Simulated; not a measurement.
# The complex V_C-H in MgB2C2 (Pnnm) at charge +1

Aim: the structure, spin and electronic states of V_C-H in MgB2C2 (Pnnm) with charge +1. The model is a cell of 80 host atoms with 1 C taken out and 1 H put in.

Main program and level: unnamed code; plane-wave PAW DFT, PBEsol; relaxation and single points of a defect supercell at fixed charge in a uniform background.

**1. Set-up**

The cell holds 80 atoms: 16 Mg, 32 B, 31 C and 1 H. Its edges and angles: a = 8.529 Å, b = 8.529 Å, c = 11.064 Å, α = 90.0°, β = 90.0°, γ = 65.6°. It derives from MgB2C2 (space group Pnnm). Nearest the centre at fractional (0.497, 0.283, 0.625): H80 at 0.13 Å, B45 at 1.57 Å, B71 at 1.59 Å, B52 at 1.59 Å, Mg63 at 2.32 Å, Mg44 at 2.32 Å, Mg42 at 2.40 Å, C76 at 2.72 Å. The cell carries charge +1.

Structure file:

```xyz
80
Lattice="4.6170 7.1710 0.0000 -4.6170 7.1710 0.0000 0.0000 0.0000 11.0636" Properties=species:S:1:pos:R:3 pbc="T T T"
Mg   -2.3085    3.5855    1.3829
Mg    2.3085    3.5855    1.3829
Mg    0.0000    0.0000    0.0000
Mg    0.0000    7.1710    0.0000
B    -0.5350    5.2320    1.3829
B    -0.5350   12.4030    1.3829
B     0.5350    1.9390    1.3829
B     0.5350    9.1100    1.3829
B    -1.7735    8.8175    0.0000
B     2.8435    8.8175    0.0000
B    -2.8435    5.5245    0.0000
B     1.7735    5.5245    0.0000
C    -0.9958    1.5835    1.3829
C    -0.9958    8.7545    1.3829
C     0.9958    5.5875    1.3829
C     0.9958   12.7585    1.3829
C    -1.3128    5.1690    0.0000
C     3.3043    5.1690    0.0000
C    -3.3043    9.1730    0.0000
C     1.3128    9.1730    0.0000
Mg   -2.3085    3.5855    4.1488
Mg    2.3085    3.5855    4.1488
Mg    0.0000    0.0000    2.7659
Mg    0.0000    7.1710    2.7659
B    -0.5350    5.2320    4.1488
B    -0.5350   12.4030    4.1488
B     0.5350    1.9390    4.1488
B     0.5350    9.1100    4.1488
B    -1.7735    8.8175    2.7659
B     2.8435    8.8175    2.7659
B    -2.8435    5.5245    2.7659
B     1.7735    5.5245    2.7659
C    -0.9958    1.5835    4.1488
C    -0.9958    8.7545    4.1488
C     0.9958    5.5875    4.1488
C     0.9958   12.7585    4.1488
C    -1.3128    5.1690    2.7659
C     3.3043    5.1690    2.7659
C    -3.3043    9.1730    2.7659
C     1.3128    9.1730    2.7659
Mg   -2.3085    3.5855    6.9147
Mg    2.3085    3.5855    6.9147
Mg    0.0000    0.0000    5.5318
Mg    0.0000    7.1710    5.5318
B    -0.5350    5.2320    6.9147
B    -0.5350   12.4030    6.9147
B     0.5350    1.9390    6.9147
B     0.5350    9.1100    6.9147
B    -1.7735    8.8175    5.5318
B     2.8435    8.8175    5.5318
B    -2.8435    5.5245    5.5318
B     1.7735    5.5245    5.5318
C    -0.9958    1.5835    6.9147
C    -0.9958    8.7545    6.9147
C     0.9958   12.7585    6.9147
C    -1.3128    5.1690    5.5318
C     3.3043    5.1690    5.5318
C    -3.3043    9.1730    5.5318
C     1.3128    9.1730    5.5318
Mg   -2.3085    3.5855    9.6806
Mg    2.3085    3.5855    9.6806
Mg    0.0000    0.0000    8.2977
Mg    0.0000    7.1710    8.2977
B    -0.5350    5.2320    9.6806
B    -0.5350   12.4030    9.6806
B     0.5350    1.9390    9.6806
B     0.5350    9.1100    9.6806
B    -1.7735    8.8175    8.2977
B     2.8435    8.8175    8.2977
B    -2.8435    5.5245    8.2977
B     1.7735    5.5245    8.2977
C    -0.9958    1.5835    9.6806
C    -0.9958    8.7545    9.6806
C     0.9958    5.5875    9.6806
C     0.9958   12.7585    9.6806
C    -1.3128    5.1690    8.2977
C     3.3043    5.1690    8.2977
C    -3.3043    9.1730    8.2977
C     1.3128    9.1730    8.2977
H     1.1176    5.6208    6.9147
```

Known beforehand: the electronic dielectric constant, (10.49, 6.47, 9.37), and the static one, (15.98, 10.31, 13.23), computed on the host (DFPT, PBEsol).

The cell's shortest repeat is 8.5 Å.

**2. Geometry, PBEsol**

The atoms start from small random displacements, which break the site symmetry. Forces are taken at the zone centre alone. The cell holds 1 electron fewer than the neutral one, with a uniform background that keeps it neutral on the whole.

Input file qp1.relax/input.yaml:

```yaml
crystal:
  lattice:
    - [4.61704896, 7.1710112, 0.0]
    - [-4.61704896, 7.1710112, 0.0]
    - [0.0, 0.0, 2.76589616]
  atoms:
    - { symbol: Mg, position: [0.0, 0.5, 0.5] }
    - { symbol: Mg, position: [0.5, 0.0, 0.5] }
    - { symbol: Mg, position: [0.0, 0.0, 0.0] }
    - { symbol: Mg, position: [0.5, 0.5, 0.0] }
    - { symbol: B, position: [0.30686491, 0.42274145, 0.5] }
    - { symbol: B, position: [0.80686491, 0.92274145, 0.5] }
    - { symbol: B, position: [0.19313509, 0.07725855, 0.5] }
    - { symbol: B, position: [0.69313509, 0.57725855, 0.5] }
    - { symbol: B, position: [0.42274145, 0.80686491, 0.0] }
    - { symbol: B, position: [0.92274145, 0.30686491, 0.0] }
    - { symbol: B, position: [0.07725855, 0.69313509, 0.0] }
    - { symbol: B, position: [0.57725855, 0.19313509, 0.0] }
    - { symbol: C, position: [0.00257364, 0.21824658, 0.5] }
    - { symbol: C, position: [0.50257364, 0.71824658, 0.5] }
    - { symbol: C, position: [0.49742636, 0.28175342, 0.5] }
    - { symbol: C, position: [0.99742636, 0.78175342, 0.5] }
    - { symbol: C, position: [0.21824658, 0.50257364, 0.0] }
    - { symbol: C, position: [0.71824658, 0.00257364, 0.0] }
    - { symbol: C, position: [0.28175342, 0.99742636, 0.0] }
    - { symbol: C, position: [0.78175342, 0.49742636, 0.0] }
  supercell: [1, 1, 4]
  defects:
    - { vacancy: 54 }
    - { interstitial: { symbol: H, position: [0.512938, 0.270882, 0.625] } }
total_charge: 1
basis:
  ecutwfc: 420
  xc_grid: 2
hamiltonian:
  xc: pbesol
kpoints:
  mp_grid: { grid: [1, 1, 1] }
scf:
  occupations: { method: fixed }
  max_iter: 80
output:
  forces: true
  charged_corrections:
    epsilon: [10.49, 6.47, 9.37]
    static_epsilon: [15.98, 10.31, 13.23]
    defect_position: [0.497092, 0.282568, 0.625]
relax:
  f_tol: 0.02
  max_steps: 80
  random_displacement: { seed: 5002 }
checkpoint:
  write: "../qp1.relax.run"
  compress: false
  write_wavefunctions: true
  write_every: 100000
```

Started as:

```bash
dft run input.yaml --threads 4 --pin off --max-ram 6594MiB --backend cpu --events-out ev --progress --plain --runs-dir out
```

Numbers of over 12 decimals in the logs are rounded to 6 here.

The log of the run:

```text
[... repeated set-up lines and file paths are left out, and long positions are rounded to six places ...]
Engine: dft, x86_64-unknown-linux-gnu
Pseudopotentials: kind: paw
Pseudopotential: Mg, paw, valence charge 10, recommended cutoff 420 eV (normal), Mg.paw
Pseudopotential: B, paw, valence charge 3, recommended cutoff 420 eV (normal), B.paw
Pseudopotential: C, paw, valence charge 4, recommended cutoff 420 eV (normal), C.paw
Pseudopotential: H, paw, valence charge 1, recommended cutoff 420 eV (normal), H.paw
Functional definition: PBEsol
  exchange = pbesol_x
  correlation = pbesol_c
Crystal: 80 atoms, lattice volume = 732.606 Å³
Basis set: ecut = 420 eV, 14317 PW (Γ), exchange–correlation on 120×120×150 points (8 copies of the dense FFT grid, shifted against one another)
Bands: 270, of which v1, the nominal top of the filled ones, is band 190 counted from 1 (189 counted from 0)
Symmetry: 1 space group operations
k-points: 1
Non-local potential: Mg, projectors of the file, l = 0: 3, l = 1: 2, l = 2: 1
Non-local potential: B, projectors of the file, l = 0: 2, l = 1: 2, l = 2: 1
Non-local potential: C, projectors of the file, l = 0: 2, l = 1: 2, l = 2: 1
Non-local potential: H, projectors of the file, l = 0: 2, l = 1: 1
PAW form: soft (Blöchl's): semilocal exchange-correlation on the pseudo side does not see the compensation charge
PAW frozen core: Mg, regenerated for the run's functional, and the local potential with it (the file was generated under x = pbe(κ = 0.804, μ = 0.219515), c = pbe(β = 0.066725))
PAW frozen core: B, regenerated for the run's functional, and the local potential with it (the file was generated under x = pbe(κ = 0.804, μ = 0.219515), c = pbe(β = 0.066725))
PAW frozen core: C, regenerated for the run's functional, and the local potential with it (the file was generated under x = pbe(κ = 0.804, μ = 0.219515), c = pbe(β = 0.066725))
PAW one-centre angular grid: Mg, 110 points (default); XC on 64 Gauss nodes
PAW one-centre angular grid: B, 110 points (default); XC on 64 Gauss nodes
PAW one-centre angular grid: C, 110 points (default); XC on 64 Gauss nodes
PAW one-centre angular grid: H, 110 points (default); XC on 64 Gauss nodes
Initial density: superposition of atomic densities (neutral atoms scaled as one to the charged cell's electrons: chi_scale 0, normalization atom), corrected by the library's trained network
Initial wavefunctions: pseudopotential atomic-orbital guess
Functional: x = pbesol(κ = 0.804, μ = 0.123457), c = pbesol(β = 0.046)
SCF iter   1: F=—  HF=-43151.818048 eV  |F-HF|=—  |Δ(HF+E_count)|=         —  Δρ=1.01e-2  dr2=1.18e0  ethr=1.77e-3  ⟨swp⟩=5.0  Hψ=817  notcnv=0  defer=74
preconditioner: auto → Resta (q_TF=auto, 2.446 Å⁻¹)  ε∞=4.2  [insulator: Δε(μ)=0.502 eV  Ē_g=12.186 eV  n_scr=194 (ndim 8)  ℏωp=21.8 eV  f_vac=0.004  ε∞_Penn≈4.2]
SCF iter   2: F=—  HF=-43151.557599 eV  |F-HF|=—  |Δ(HF+E_count)|=   2.60e-1  Δρ=5.26e-3  dr2=2.76e-1  ethr=3.11e-4  ⟨swp⟩=2.0  Hψ=281  notcnv=0  defer=78
SCF iter   3: F=—  HF=-43151.482560 eV  |F-HF|=—  |Δ(HF+E_count)|=   7.50e-2  Δρ=1.86e-3  dr2=6.08e-2  ethr=7.26e-5  ⟨swp⟩=2.0  Hψ=305  notcnv=0  defer=78
SCF iter   4: F=—  HF=-43151.471769 eV  |F-HF|=—  |Δ(HF+E_count)|=   1.08e-2  Δρ=5.54e-4  dr2=3.54e-3  ethr=1.60e-5  ⟨swp⟩=3.0  Hψ=295  notcnv=0  defer=78
SCF iter   5: F=—  HF=-43151.471609 eV  |F-HF|=—  |Δ(HF+E_count)|=   1.60e-4  Δρ=1.98e-4  dr2=4.11e-4  ethr=9.31e-7  ⟨swp⟩=2.0  Hψ=315  notcnv=0  defer=78
SCF iter   6: F=—  HF=-43151.471576 eV  |F-HF|=—  |Δ(HF+E_count)|=   3.35e-5  Δρ=5.73e-5  dr2=3.80e-5  ethr=1.08e-7  ⟨swp⟩=2.0  Hψ=312  notcnv=0  defer=78
SCF iter   7: F=-43151.471574 eV  HF=-43151.471576 eV  |F-HF|=1.27e-6  |Δ(HF+E_count)|=   3.94e-8  Δρ=1.91e-5  dr2=4.06e-6  ethr=2.63e-9  ⟨swp⟩=4.0  Hψ=776  notcnv=0
SCF 1 converged in 7 iterations: F = -43151.471574 eV  dr2 = 4.06e-6
  greatest PAW one-centre occupation: 1.000 electrons in one spin orbital (limit 2), on the Mg atom at site 61 (counted from 0), in its partial waves of l = 0
relax step   1: F+E_penalty+E_count = -43151.47157430 eV  Δ(F+E_penalty+E_count) = +0.000e0 eV  max|allowed force component| = 5.487e0 eV/Å  Δτ_max = 0.0000 Å  (7 SCF iters, dr2 threshold 1.00e-5 eV, accepted)
[... the SCF cycles and remarks between the steps are left out from here to the last step ...]
relax step   2: F+E_penalty+E_count = -43156.73044268 eV  Δ(F+E_penalty+E_count) = -5.259e0 eV  max|allowed force component| = 2.555e0 eV/Å  Δτ_max = 0.1949 Å  (6 SCF iters, dr2 threshold 1.00e-4 eV, accepted)
relax step   3: F+E_penalty+E_count = -43158.33687733 eV  Δ(F+E_penalty+E_count) = -1.606e0 eV  max|allowed force component| = 7.954e-1 eV/Å  Δτ_max = 0.1967 Å  (5 SCF iters, dr2 threshold 1.00e-4 eV, accepted)
relax step   4: F+E_penalty+E_count = -43158.61436184 eV  Δ(F+E_penalty+E_count) = -2.775e-1 eV  max|allowed force component| = 5.733e-1 eV/Å  Δτ_max = 0.1968 Å  (5 SCF iters, dr2 threshold 6.13e-5 eV, accepted)
relax step   5: F+E_penalty+E_count = -43158.77881963 eV  Δ(F+E_penalty+E_count) = -1.645e-1 eV  max|allowed force component| = 5.243e-1 eV/Å  Δτ_max = 0.1956 Å  (5 SCF iters, dr2 threshold 3.18e-5 eV, accepted)
relax step   6: F+E_penalty+E_count = -43158.89555356 eV  Δ(F+E_penalty+E_count) = -1.167e-1 eV  max|allowed force component| = 3.712e-1 eV/Å  Δτ_max = 0.1935 Å  (5 SCF iters, dr2 threshold 1.00e-4 eV, accepted)
relax step   7: F+E_penalty+E_count = -43159.02176702 eV  Δ(F+E_penalty+E_count) = -1.262e-1 eV  max|allowed force component| = 4.368e-1 eV/Å  Δτ_max = 0.1959 Å  (5 SCF iters, dr2 threshold 6.90e-5 eV, accepted)
relax step   8: F+E_penalty+E_count = -43159.14627494 eV  Δ(F+E_penalty+E_count) = -1.245e-1 eV  max|allowed force component| = 3.363e-1 eV/Å  Δτ_max = 0.1964 Å  (5 SCF iters, dr2 threshold 9.56e-5 eV, accepted)
relax step   9: F+E_penalty+E_count = -43159.23356001 eV  Δ(F+E_penalty+E_count) = -8.729e-2 eV  max|allowed force component| = 3.005e-1 eV/Å  Δτ_max = 0.1952 Å  (5 SCF iters, dr2 threshold 6.70e-5 eV, accepted)
relax step  10: F+E_penalty+E_count = -43159.26052682 eV  Δ(F+E_penalty+E_count) = -2.697e-2 eV  max|allowed force component| = 6.173e-1 eV/Å  Δτ_max = 0.2000 Å  (5 SCF iters, dr2 threshold 5.35e-5 eV, accepted)
relax step  11: F+E_penalty+E_count = -43159.21633675 eV  Δ(F+E_penalty+E_count) = +4.419e-2 eV  max|allowed force component| = 5.160e-1 eV/Å  Δτ_max = 0.2000 Å  (5 SCF iters, dr2 threshold 1.00e-4 eV, rejected (line search))
relax step  12: F+E_penalty+E_count = -43159.26909984 eV  Δ(F+E_penalty+E_count) = -8.573e-3 eV  max|allowed force component| = 5.500e-1 eV/Å  Δτ_max = 0.0909 Å  (7 SCF iters, accepted)
relax step  13: F+E_penalty+E_count = -43159.28691821 eV  Δ(F+E_penalty+E_count) = -1.782e-2 eV  max|allowed force component| = 2.226e-1 eV/Å  Δτ_max = 0.0449 Å  (4 SCF iters, dr2 threshold 1.00e-4 eV, accepted)
relax step  14: F+E_penalty+E_count = -43159.29148939 eV  Δ(F+E_penalty+E_count) = -4.571e-3 eV  max|allowed force component| = 4.062e-2 eV/Å  Δτ_max = 0.0111 Å  (4 SCF iters, dr2 threshold 8.12e-6 eV, accepted)
SCF iter   1: F=—  HF=-43159.291629 eV  |F-HF|=—  |Δ(HF+E_count)|=         —  Δρ=1.75e-4  dr2=2.14e-4  ethr=6.30e-7  ⟨swp⟩=4.0  Hψ=464  notcnv=0  defer=78
SCF iter   2: F=—  HF=-43159.291592 eV  |F-HF|=—  |Δ(HF+E_count)|=   3.68e-5  Δρ=8.39e-5  dr2=3.21e-5  ethr=5.63e-8  ⟨swp⟩=2.0  Hψ=367  notcnv=0  defer=75
SCF iter   3: F=—  HF=-43159.291726 eV  |F-HF|=—  |Δ(HF+E_count)|=   1.34e-4  Δρ=1.98e-5  dr2=2.17e-6  ethr=8.44e-9  ⟨swp⟩=2.0  Hψ=369  notcnv=0  defer=75
SCF iter   4: F=—  HF=-43159.291726 eV  |F-HF|=—  |Δ(HF+E_count)|=   2.39e-7  Δρ=4.11e-6  dr2=1.63e-7  ethr=5.70e-10  ⟨swp⟩=2.0  Hψ=369  notcnv=0  defer=75
SCF iter   5: F=-43159.291726 eV  HF=-43159.291726 eV  |F-HF|=2.43e-9  |Δ(HF+E_count)|=  9.46e-10  Δρ=1.30e-6  dr2=1.54e-8  ethr=2.63e-11  ⟨swp⟩=4.0  Hψ=664  notcnv=0
SCF 15 converged in 5 iterations: F = -43159.291726 eV  dr2 = 1.54e-8
relax step  15: F+E_penalty+E_count = -43159.29172580 eV  Δ(F+E_penalty+E_count) = -2.364e-4 eV  max|allowed force component| = 8.506e-3 eV/Å  Δτ_max = 0.0041 Å  (5 SCF iters, accepted)
NSCF: frozen V_eff on 1 k-points
the band table was solved once a step of the walk had ended and its energy, with any forces and stress, was formed, with the checks that follow a solve (1268 applications of the Hamiltonian). They found nothing against the state; [...]
SCF converged after 5 iterations
Free energy (F): -43159.291726 eV
Harris-Foulkes:  -43159.291726 eV  (|F-HF|=2.43e-9)
Internal energy: -43159.291726 eV  (E = F + TS)
E sigma→0 (E₀):  -43159.291726 eV
Fermi energy:    7.744085 eV
--- Per-component energies (eV) ---
  E_band       = -4905.533271
  E_kinetic    = 5598.403241
  E_local      = -30249.192087  (includes V_loc(G=0)·N_el)
  E_nonlocal   = 2745.579688
  E_hartree    = 10693.269153
  E_xc         = -2985.508569
  E_vxc        = -3685.821535  (∫ρ·V_xc dr)
  E_paw        = -9858.261973  (= ΣΔE_a)
  E_vpaw       = -701.039439  (= ΣTr[D̂ρ^β])
  E_aug_tail   = -0.001159  (compensation charges beyond the density's cutoff)
  E_ewald      = -19105.646682
  E_core_change = 2.066662  (= ΣΔE_core)
  E_smearing   = -0.000000  (= −TS)
  E_closure    = 0.000000  (closes the sum)
  E_deformation_potential = 16.476670  (in the stress; not in F)
  Σ components = -43159.291726   (vs F -43159.291726, Δ=0.00e0)
--- Forces (eV/Å), atoms counted from 1 ---
  atom   1  Mg     0.00047836     0.00150798    -0.00034073
  atom   2  Mg    -0.00048185    -0.00066397     0.00014089
  [... 39 atoms left out ...]
  atom  42  Mg    -0.00850422     0.00356037    -0.00016782
  [... 1 atom left out ...]
  atom  44  Mg    -0.00016657    -0.00078675    -0.00074104
  atom  45  B     -0.00055829    -0.00305528    -0.00026211
  [... 6 atoms left out ...]
  atom  52  B     -0.00182856     0.00000554     0.00753318
  [... 3 atoms left out ...]
  atom  56  C     -0.00144841     0.00427467    -0.00087579
  [... 6 atoms left out ...]
  atom  63  Mg     0.00248758     0.00120266     0.00159361
  [... 7 atoms left out ...]
  atom  71  B      0.00708678     0.00099087     0.00649643
  [... 4 atoms left out ...]
  atom  76  C      0.00065501     0.00614399     0.00349611
  atom  77  C     -0.00217613     0.00165464    -0.00115514
  [... 2 atoms left out ...]
  atom  80  H      0.00266888    -0.00029478    -0.00113288
  max |Σ_I F_I| component: 1.06e-4 eV/Å
--- Charged-cell corrections in eV (Makov–Payne, q = +1.000 e, ε = [15.980, 10.310, 13.230]) ---
  F (periodic)     = -43159.291726  (uncorrected; the corrections below are reported, never added to it)
  E_corr1          = +0.170678  (monopole, q²α_M/2ε̄L, of the cell on which ε is isotropic)
  F Makov-Payne    = -43159.121048  (F + E_corr1; no measured alignment; for a localised charge, not one spread in a band: unchecked)
  no potential alignment in this run, which stands beside a crystal: run the host's input off dft write-host-input, and read the two finished runs by dft place-levels (neither reads a slab, a wire or a sheet, whose cell leaves a vacuum)
--- Band table (eV) ---
  k-point 0: bands = ["-67.0410", "-66.8870", "-66.8859", "-66.7805", [... 262 left out ...] "17.0627", "17.2132", "17.3070", "17.4255"]
--- Relaxed structure (15 steps of the walk, 14 accepted, 0 SCFs on fresh bases) ---
  F+E_penalty+E_count = -43159.29172580 eV   max|allowed force component| = 8.506e-3 eV/Å
  atoms:
    - { symbol: Mg, position: [5.071654745011922e-5, 0.499865, 0.124564] }
    - { symbol: Mg, position: [0.502415, -0.001979, 0.124546] }
    [... 39 atoms left out ...]
    - { symbol: Mg, position: [0.503224, 0.000697, 0.624545] }
    [... 1 atom left out ...]
    - { symbol: Mg, position: [0.492065, 0.504484, 0.501259] }
    - { symbol: B, position: [0.298275, 0.406570, 0.624586] }
    [... 6 atoms left out ...]
    - { symbol: B, position: [0.595441, 0.191124, 0.482657] }
    [... 3 atoms left out ...]
    - { symbol: C, position: [0.220703, 0.500803, 0.499247] }
    [... 6 atoms left out ...]
    - { symbol: Mg, position: [0.491816, 0.504678, 0.747889] }
    [... 7 atoms left out ...]
    - { symbol: B, position: [0.595238, 0.191377, 0.766199] }
    [... 4 atoms left out ...]
    - { symbol: C, position: [0.220626, 0.500817, 0.749888] }
    - { symbol: C, position: [0.720360, 0.007827, 0.748025] }
    [... 2 atoms left out ...]
    - { symbol: H, position: [0.325168, 0.252668, 0.624627] }
```

Elapsed: 39 s, on 4 threads of Intel Xeon Platinum 8375C at 2.90GHz (Ice Lake), shared host; peak memory 0.99 GiB.

Step by step:

| step | energy less that of the first step (eV) | largest force component (eV/Å) |
| --- | --- | --- |
| 1 | 0.0000 | 5.4868 |
| 2 | -5.2589 | 2.5552 |
| 3 | -6.8653 | 0.7954 |
| 4 | -7.1428 | 0.5733 |
| 5 | -7.3072 | 0.5243 |
| 6 | -7.4240 | 0.3712 |
| 7 | -7.5502 | 0.4368 |
| 8 | -7.6747 | 0.3363 |
| 9 | -7.7620 | 0.3005 |
| 10 | -7.7890 | 0.6173 |
| 11 | -7.7448 | 0.5160 |
| 12 | -7.7975 | 0.5500 |
| 13 | -7.8153 | 0.2226 |
| 14 | -7.8199 | 0.0406 |
| 15 | -7.8202 | 0.0085 |

Relaxation step 11 was tried and not accepted.

The atoms that moved most (Å, from the sites as typed, ahead of the random displacement, the mean shift of all atoms taken out):

| atom | dx | dy | dz | length |
| --- | --- | --- | --- | --- |
| H80 | -0.783 | -1.475 | 0.001 | 1.670 |
| B52 | 0.093 | 0.118 | -0.187 | 0.240 |
| B71 | 0.091 | 0.118 | 0.184 | 0.237 |
| B45 | 0.035 | -0.176 | 0.000 | 0.179 |
| Mg43 | 0.059 | 0.067 | -0.005 | 0.089 |
| Mg62 | 0.058 | 0.067 | 0.005 | 0.089 |
| B46 | 0.016 | 0.078 | 0.000 | 0.079 |
| Mg63 | -0.060 | -0.023 | -0.018 | 0.067 |

The largest force component ends at 0.0085 eV/Å, within the tolerance of 0.02 eV/Å. The energy fell by 7.82 eV, counted from the randomly displaced start.

The atoms nearest to the centre after the run:

| atom | distance (Å) |
| --- | --- |
| B45 | 1.584 |
| H80 | 1.589 |
| B71 | 1.791 |
| B52 | 1.803 |
| Mg63 | 2.317 |
| Mg44 | 2.322 |
| Mg42 | 2.383 |
| C77 | 2.697 |
| C76 | 2.702 |
| C57 | 2.703 |
| C56 | 2.706 |

Neighbours of the added atoms: H80: B45 1.24, Mg42 2.05, B47 2.15 Å.

Among the atoms that came to bonding distance: H80–B45 1.24 Å (from 1.70).

(Continued in part 2 of 2.)

[Logs are printed without paths, hosts, clocks, repeated set-up lines and the standing remarks that a program may print on its own settings, such as how far it seeks lower states.]

[Hosts, paths, dates, database ids (printed as entryN), source tags and the programs' standing remarks are cut or masked in the printed files.]

[A defect's name tells the site on which it was built; relaxed atoms can leave that site.]

[For some hosts the program warned that the k-mesh of the response run may be too coarse for force constants and the static dielectric constant; such warnings are not shown here.]
